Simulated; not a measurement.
# The (100) face of rock-salt YN (8-atom slab): surface electronic structure, part 4 of 4

Wanted: the bands by layer, the work function or ionisation potential, and valence spectra of the (100) face of rock-salt YN (8-atom slab).

DFT, PBE, plane-wave PAW, default files, scalar-relativistic (the session's first sound run).

So far, gap on the k-mesh (eV): step 2 (the crystal that the slab is cut from) 0.179.

## (6) Other settings: scf.algorithm = "direct_min" and basis.ecutrho_ratio = 12

This step: DFT, PBE, plane-wave PAW, default files, scalar-relativistic; changed: scf.algorithm = "direct_min", basis.ecutrho_ratio = 12.

Some settings are changed to see whether the read-outs move.

Contents of input.yaml:

```yaml
crystal:
  lattice:
    - [3.4485597718, 0.0, 0.0]
    - [-3.4485597718, 3.4485597718, 0.0]
    - [0.0, 0.0, 21.3155]
  atoms:
    - { symbol: "Y", position: [1.0, 1.0, 0.6694445215] }
    - { symbol: "N", position: [1.0, 0.5, 0.6677132962] }
    - { symbol: "N", position: [1.0, 1.0, 0.55720016] }
    - { symbol: "Y", position: [1.0, 0.5, 0.55720016] }
    - { symbol: "N", position: [1.0, 0.5, 0.44279984] }
    - { symbol: "Y", position: [1.0, 1.0, 0.44279984] }
    - { symbol: "N", position: [1.0, 1.0, 0.3322867038] }
    - { symbol: "Y", position: [1.0, 0.5, 0.3305554785] }
kpoints:
  mp_grid: { grid: [10, 10, 1] }
scf:
  occupations: { method: fermi_dirac, width: 0.02 }
  n_extra_bands: 8
  algorithm: direct_min
hamiltonian:
  xc: pbe
  pseudopotentials: { kind: paw }
output:
  forces: true
  write_potential: true
  volumetric_format: []
  dos:
    projected: true
    de: 0.05
    e_range: [-30, 12]
    method: { smearing: { sigma: 0.12, scheme: gaussian } }
basis:
  ecutrho_ratio: 12
```

Launch:

```bash
$ dft run input.yaml --threads 4 --pin off --max-ram 8192MiB --backend cpu --events-out ev --progress --plain --runs-dir out
```

Numbers of over 12 decimals in the logs are rounded to 6 here.

The log of the run:

```text
[...]
Crystal: 8 atoms, lattice volume = 253.496 Å³
Basis set: ecut = 420 eV, 4915 PW (Γ), exchange–correlation on 80×120×500 points (8 copies of the dense FFT grid, shifted against one another)
Bands: 40, of which v1, the nominal top of the filled ones, is band 32 counted from 1 (31 counted from 0)
Symmetry: 16 space group operations
[...]
k-points: 21 of 100
[...]
SCF iter   1: F=—  HF=-16942.876952 eV  |F-HF|=—  |Δ(HF+E_count)|=         —  Δρ=1.76e-3  dr2=1.14e-1  ethr=1.77e-3  ⟨swp⟩=9.2  Hψ=3832  notcnv=0
[...]
SCF iter   8: F=-16942.864157 eV  HF=-16942.864157 eV  |F-HF|=2.91e-9  |Δ(HF+E_count)|=   1.15e-9  Δρ=4.60e-7  dr2=2.95e-9  ethr=1.07e-11  ⟨swp⟩=3.2  Hψ=1773  notcnv=0  defer=3
SCF 1 converged in 8 iterations: F = -16942.864157 eV  dr2 = 2.95e-9
  Residual-converged pass: ⟨swp⟩=7.0  Hψ=3912  notcnv=0  max |occ|·‖R‖ = 9.5e-9 eV (tolerance 1.0e-8 eV)  dr2=3.16e-9  dr2_onsite=1.79e-11  max |Δocc| = 3.3e-14
[...]
SCF converged after 8 iterations
Stability not checked: this state was not tested for a lower state beside it, because a direct minimisation reached the state, and no test of it is asked (direct_minimisation; see scf.lower_state_search)
Free energy (F): -16942.864157 eV
[...]
Internal energy: -16942.864150 eV  (E = F + TS)
E sigma→0 (E₀):  -16942.864154 eV
Entropy (-TS):   -0.000006 eV (-0.001 meV/atom)
Fermi energy:    4.037685 eV
[...]
--- Forces (eV/Å), atoms counted from 1 ---
  atom   1  Y      0.00000000     0.00000000    -0.00472697
  atom   2  N      0.00000000    -0.00000000     0.00173060
  atom   3  N      0.00000000     0.00000000     0.34763148
  atom   4  Y      0.00000000     0.00000000    -0.04542516
  atom   5  N      0.00000000     0.00000000    -0.34763148
  atom   6  Y      0.00000000     0.00000000     0.04542516
  atom   7  N      0.00000000     0.00000000    -0.00173060
  atom   8  Y      0.00000000     0.00000000     0.00472697
  max |Σ_I F_I| component: 5.20e-18 eV/Å
--- Band table (eV; the first three rows and the last of 21) ---
  k-point 0: bands = [... 28 lower, 3.7105, 3.7105, 3.8853, 3.8853, 4.1762, 4.7427, 5.4917, 5.6975, ... 4 higher]
  k-point 1: bands = [... 28 lower, 3.2937, 3.3797, 3.4676, 3.6034, 4.7690, 5.2408, 5.5972, 5.9682, ... 4 higher]
  k-point 2: bands = [... 28 lower, 2.6278, 2.9041, 2.9347, 3.0086, 5.7881, 5.8864, 6.1445, 6.2083, ... 4 higher]
  k-point 20: bands = [... 28 lower, 3.3274, 3.3274, 3.3701, 3.3701, 4.8837, 4.8837, 6.2890, 6.2890, ... 4 higher]
```

Run time: 16 s. Hardware: 4 threads of Arm Neoverse V2, shared host; peak memory 1.2 GiB.

Numbers from this step:

```
free energy                                                         : -16942.8642 eV
Fermi energy                                                        : 4.038 eV
gap on the k-mesh                                                   : 0.2909 eV
ionisation potential, upper face                                    : 3.153 eV
upper vacuum level less the lowest empty level (Kohn–Sham affinity) : 2.862 eV
ionisation potential, lower face                                    : 3.153 eV
```

Maxima picked by a test of local sharpness, so broad peaks and shoulders can be missing; peaks within 0.45 eV of a curve's cut are left out. Valence peaks, by row:

```
photon energy (eV)  binding energy (eV)  height (% of the maximum within 13 eV)  main shell  its share (%)
              21.2                1.698                                     100        N 2p          67.13
                60                 21.4                                   50.67        Y 4p          90.83
                60                 21.1                                   50.65        Y 4p          92.46
                60                11.75                                    41.5        N 2s          97.24
                60                1.648                                     100        N 2p          96.92
              1487                20.95                                   922.7        Y 4p          99.57
              1487                 11.8                                     100        N 2s          84.24
              1487                1.698                                   44.43        Y 4d          79.22
              2984                20.95                                    1340        Y 4p          99.71
              2984                 11.8                                     100        N 2s          84.87
              2984                1.748                                   32.52        Y 4d          78.08
              5950                 20.9                                    1662        Y 4p          99.77
              5950                 11.8                                     100        N 2s          83.65
              5950                2.648                                   17.37        Y 5s          56.41
              5950                1.748                                   22.72        Y 4d          68.38
```

Spectra as before, but with a recipe of its own (widths, and in some runs the light), which changes peak heights and what is resolved: Gaussian 0.45 eV, Lorentzian 0.05 eV plus 0 times the binding energy, unpolarised light, analyser at 60°, emission 0° from the normal, Fermi edge at 300 K; some photon energies differ too.

Side by side:

```
                                                                quantity  this run  base run  difference
                                   ionisation potential, upper face (eV)     3.153    3.1531     -1.0e-4
upper vacuum level less the lowest empty level (Kohn–Sham affinity) (eV)    2.8621    2.8622     -1.0e-4
                                                  gap on the k-mesh (eV)   0.29095   0.29089      5.4e-5
```

The ionisation potential, upper vacuum level less the lowest empty level (Kohn–Sham affinity) and gap on the k-mesh move by 0.00 eV at most against the base run, so this change doesn't matter for them.

## (7) Summary of results

| Property | Result |
| --- | --- |
| ionisation potential | 3.15 eV |
| electron affinity (Kohn–Sham) | 2.86 eV |
| states held at the top | -0.17 eV at Γ (48 % on each face); 1.61 eV at Γ (42 % on each face); -1.98 eV at (0,½) (47 % on each face) |
| Y 4d centre of the filled part above −10 eV, from the plotted curve, layer 3 | -2.08 eV |
| Y 4d centre of the filled part above −10 eV, from the plotted curve, layer 1 | -1.78 eV |

**Reading.** The valence top of the (100) face of rock-salt YN (8-atom slab) lies 3.15 eV below the vacuum and the lowest empty level 2.86 eV. The gap on the path is direct at Γ. 3 levels of weight over 0.3 between −3.0 and 3.0 eV at the labelled points keep to the outer layers (over 36 % in the top region, under 6 % in the middle), as surface states do (in so thin a slab a quantum-well level with a node in the middle can look the same); of these the nearest to the zero is at -0.17 eV (Γ). At 21.2 eV the valence spectrum has its highest listed peaks within 10.2 eV at 1.7 eV (N 2p), 2.6 eV (N 2p) and 3.1 eV (N 2p). At 1486.7 eV the valence spectrum has its highest listed peaks within 13 eV at 1.8 eV (Y 4d), 2.6 eV (Y 4d), 3.1 eV (Y 4d) and 11.8 eV (N 2s), and the deeper Y 4p line at 21.0 eV is higher still (without the spin–orbit splitting that a measurement shows). The shell named is the one with most of the intensity, cross sections included, not always the one with most states there. With LDA, the ionisation potential moves from 3.15 to 3.49 eV. The slab's own atoms span 7.2 Å, so bulk bands appear as a few quantum-well levels, and states of the two faces can mix. The affinity uses the Kohn–Sham gap, which is too small, so the true affinity is lower and the true ionisation potential usually higher.

[Logs are printed without paths, hosts, clocks, repeated set-up lines and the standing remarks that a program may print on its own settings, such as how far it seeks lower states.]

[Hosts, paths, dates, database ids (printed as entryN), source tags and the programs' standing remarks are cut or masked in the printed files.]

[Maps of the electrostatic potential energy from the program leave out the sawtooth potential of an applied field or a dipole correction, so their vacuum need not be flat; work functions include it.]
